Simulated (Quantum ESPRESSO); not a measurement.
# InP (F-43m): potentials for phonons, part 3 of 3

Wanted: the same phonon run on InP (F-43m) at several levels.

Quantum ESPRESSO 7.5; DFT LDA, scalar-relativistic, plane waves, PseudoDojo norm-conserving pseudopotentials.

So far. Step 6 (Modes with the sum rule): The rule moves no optical mode by more than 0.1 cm⁻¹. Step 7 (The LO-TO splitting (1 0 0)): The field moves one mode, from 304 to 334 cm⁻¹; the others stay. The relaxed cell has a = 5.825 Å (conventional setting).

The database entry behind the starting cell differs from later determinations by our own check (0.1 to 0.3 % short, probably kX units), so it need not match the best structure at ambient conditions.

### 10. Zone-centre response, LDA, JTH PAW

Level of this step: DFT LDA, scalar-relativistic, plane waves, JTH PAW pseudopotentials (Quantum ESPRESSO).

It starts from a fresh copy of the ground state of step 9.

Contents of ph.in:

```
phonons
&INPUTPH
  prefix = 'x'
  outdir = './tmp'
  fildyn = 'g.dyn'
  tr2_ph = 1.0d-18
  epsil  = .true.
/
0.000000000000 0.000000000000 0.000000000000
```

The run is started by

```bash
> OMP_NUM_THREADS=1 mpirun -n 4 ph.x -nk 4 -in ph.in > ph.out
```

Output:

```text
[banners, grids, parts of the stress and lines that vanish by symmetry left out]
[banner, memory and clock lines left out]
Program PHONON v.7.5

[...]
Exchange-correlation= PW
                           (   1   4   0   0   0   0   0)
[...]
kinetic-energy cut-off    =      40.0000  Ry
     charge density cut-off    =     200.0000  Ry
     convergence threshold     =      1.0E-18
[...]
Exchange-correlation= PW
                           (   1   4   0   0   0   0   0)
[...]
q = (   0.0000000   0.0000000   0.0000000 )
     25 Sym.Ops. (with q -> -q+G )
     G cutoff =  306.9613  (  16049 G-vectors)     FFT grid: ( 36, 36, 36)
     G cutoff =  245.5691  (  11527 G-vectors)  smooth grid: ( 32, 32, 32)
     number of k points=    72
[...]
Mode symmetry, T_d (-43m)  point group:
[...]
Dielectric constant
[...]
End of electric fields calculation
          Dielectric constant in cartesian axis
[...]
Ey  (        0.00000        2.49202       -0.00000 )
      Ez  (        0.00000       -0.00000        2.49202 )
           atom    2  P     Mean Z*:       -2.50832
      Ex  (       -2.50832       -0.00000        0.00000 )
      Ey  (       -0.00000       -2.50832        0.00000 )
      Ez  (        0.00000        0.00000       -2.50832 )
          Effective charges Sum: Mean:       -0.01631
[...]
Effective charges (d Force / dE) in cartesian axis with asr applied:
           atom    1  In    Mean Z*:        2.50017
[...]
atom    2  P     Mean Z*:       -2.50017
[...]
q = (    0.000000000   0.000000000   0.000000000 )
[...]
freq (    1) =       0.042929 [THz] =       1.431956 [cm-1]
     freq (    2) =       0.042929 [THz] =       1.431956 [cm-1]
     freq (    3) =       0.042929 [THz] =       1.431956 [cm-1]
     freq (    4) =       9.098511 [THz] =     303.493661 [cm-1]
     freq (    5) =       9.098511 [THz] =     303.493661 [cm-1]
     freq (    6) =       9.098511 [THz] =     303.493661 [cm-1]
[...]
Mode symmetry, T_d (-43m)  point group:
     freq (   1-   3) =          1.4  [cm-1]   --> T_2  G_15 P_4   I+R
     freq (   4-   6) =        303.5  [cm-1]   --> T_2  G_15 P_4   I+R
```

Elapsed: 91 s, on 4 MPI ranks of Arm Neoverse V1, shared host; 6 min of CPU time.

This step gave:

| Item | Value |
| --- | --- |
| miss of the charge sum rule | 0.01630 e |
| largest acoustic frequency at the zone centre before the sum rule | 1.43 cm⁻¹ |
| highest optical zone-centre mode (no LO-TO term) | 303.5 cm⁻¹ |
| lowest optical zone-centre mode | 303.5 cm⁻¹ |
| mean high-frequency dielectric constant | 13.63 |
| largest Born charge in size (third of the trace) | 2.508 e |

Born charge (rows field, columns displacement), before the sum rule (e), principal values of the symmetric part by kind of site:

| atom | atoms with these values | low | middle | high | mean |
| --- | --- | --- | --- | --- | --- |
| In1 | 1 | 2.49 | 2.49 | 2.49 | 2.49 |
| P2 | 1 | -2.51 | -2.51 | -2.51 | -2.51 |

In full for P2:

```
-2.51  0.00  0.00
 0.00 -2.51  0.00
 0.00  0.00 -2.51
```

The acoustic modes at Γ come out as far as 1.4 cm⁻¹ from zero, where they should vanish, a small numerical error; the Born charges miss their sum rule by 0.016 e, which is good.

### 11. Modes with the sum rule, LDA, JTH PAW

Contents of dynmat.in:

```
&INPUT
  fildyn = 'g.dyn'
  asr    = 'simple'
  fileig = 'dynmat.eig'
  lperm  = .true.
/
```

The run is started by

```bash
> dynmat.x -in dynmat.in > dynmat.out
```

Output:

```text
[banners, grids, parts of the stress and lines that vanish by symmetry left out]
[banner, memory and clock lines left out]
Program DYNMAT v.7.5

     Reading Dynamical Matrix from file g.dyn
     ...Force constants read
     ...epsilon and Z* read
     A direction for q was not specified:TO-LO splitting will be absent

     Polarizability (A^3 units)
     multiply by 0.191919 for Clausius-Mossotti correction
        49.677245    0.000000   -0.000000
        -0.000000   49.677245   -0.000000
[...]
IR activities are in (D/A)^2/amu units

# mode   [cm-1]    [THz]      IR
    1     -0.00   -0.0000    0.0000
    2     -0.00   -0.0000    0.0000
    3      0.00    0.0000    0.0000
    4    303.49    9.0985    5.9120
    5    303.49    9.0985    5.9120
    6    303.49    9.0985    5.9120

Electronic dielectric permittivity tensor (relative, adimensional)
[...]
... with zone-center polar mode contributions
[...]
-0.000000   16.401619    0.000000
         0.000000    0.000000   16.401619
```

It took 0.46 s on 1 thread.

Numbers from this step:

- mean static dielectric constant: 16.40

Unit eigenvectors of the mass-weighted matrix after the sum rule; no LO-TO term. The modes at Γ (shares of kinetic energy by element, %):

| mode | frequency (cm⁻¹) | symmetry | In % | P % |
| --- | --- | --- | --- | --- |
| 1 | 0.0 | acoustic | 79 | 21 |
| 2 | 0.0 | acoustic | 79 | 21 |
| 3 | 0.0 | acoustic | 79 | 21 |
| 4 | 303.5 | T2 | 21 | 79 |
| 5 | 303.5 | T2 | 21 | 79 |
| 6 | 303.5 | T2 | 21 | 79 |

With LDA and JTH PAW the highest optical mode lies at 303 cm⁻¹, -0.2 % from the first level, in a cell 0.1 % larger.

### 12. The ladder

Simple sum rule. Levels:

| functional | potentials | ecutwfc (Ry) | k mesh | volume (Å³/atom) | pressure (GPa) | gap (eV) | optical mode 1 (cm⁻¹) | optical mode 2 (cm⁻¹) | optical mode 3 (cm⁻¹) | mean ε∞ | CPU time (s) |
| --- | --- | --- | --- | --- | --- | --- | --- | --- | --- | --- | --- |
| LDA | PseudoDojo norm-conserving | 70 | 12x12x12 | 24.68 | 0 | 0.595 | 304.2 | 304.2 | 304.2 | 13.17 | 1800 |
| LDA | JTH PAW | 40 | 12x12x12 | 24.71 | -0.4 | 0.563 | 303.5 | 303.5 | 303.5 | 13.63 | 387.1 |

### 13. Summary of results

```yaml
space_group_after_relaxation: F-43m
volume_per_atom: 24.7 Å³
gap_on_the_k_mesh: 0.595 eV
highest_optical_zone_centre_mode_no_lo_to_term: 304.2 cm⁻¹
highest_mode_moved_by_the_lo_to_term_probably_not_converged_in_the_k_mesh: 334.1 cm⁻¹
mean_high_frequency_dielectric_constant_probably_not_converged_in_the_k_mesh: 13.2
largest_born_charge_in_size_third_of_the_trace_probably_not_converged_in_the_k_mesh: 2.49 e
mean_static_dielectric_constant_probably_not_converged_in_the_k_mesh: 15.9
imaginary_optical_modes_at_the_zone_centre_first_level_no_q_mesh_in_this_session: none
highest_listed_optical_mode_lda_with_pseudodojo_nc: 304.2 cm⁻¹
highest_listed_optical_mode_lda_with_jth_paw: 303.5 cm⁻¹
```

**Reading.** Counted from their means, the levels span 0.1 % in volume and 0.2 % in the highest listed mode, with one functional throughout. Left out of this account: PBE+D3(BJ) with GBRV ultrasoft, since it is gradient-corrected and no frozen-mode check or second program bears its response out; PBE with PseudoDojo NC, since it is gradient-corrected and no frozen-mode check or second program bears its response out; Wu-Cohen GGA with GBRV ultrasoft, since it is gradient-corrected and no frozen-mode check or second program bears its response out; vdW-DF-cx with GBRV ultrasoft, since it is gradient-corrected and no frozen-mode check or second program bears its response out. What is said of the levels holds for those shown. At the LDA level the optical modes of InP (F-43m) at the zone centre (no LO-TO term) lie at 304 cm⁻¹. Along the directions run, the highest mode that the macroscopic field moves lies at 334 cm⁻¹. Lattice motion raises the mean dielectric constant from 13.17 to 15.89. ε∞, the Born charges and what follows from them are probably not converged in the k mesh. The Lyddane-Sachs-Teller relation holds: (ωLO/ωTO)² is 1.21 and ε₀/ε∞ is 1.21. These are harmonic frequencies at zero temperature: anharmonic shifts and linewidths and thermal expansion are left out.

Comparison with the measured values:

| quantity | measured | LDA PseudoDojo norm-conserving, Quantum ESPRESSO | LDA JTH, Quantum ESPRESSO |
| --- | --- | --- | --- |
| Raman mode, TO (cm⁻¹) | 306.9 | 304 (-0.9 %) | 304 (-1.1 %) |

Measured values from pmc:9331096 (2022).

**Verdict.** The Raman mode is off by -0.9 % at LDA PseudoDojo norm-conserving, Quantum ESPRESSO: good agreement. The grades are ours: good and fair within 3 and 7 % for the Raman mode. Zero-point motion and thermal expansion are not in the computed Raman mode. Limits of convergence are named above.

[Host names and launcher messages were left out of these logs when they were recorded.]

[Logs are printed without paths, hosts, clocks, repeated set-up lines and the standing remarks that a program may print on its own settings, such as how far it seeks lower states.]

[Hosts, paths, dates, database ids (printed as entryN), source tags and the programs' standing remarks are cut or masked in the printed files.]
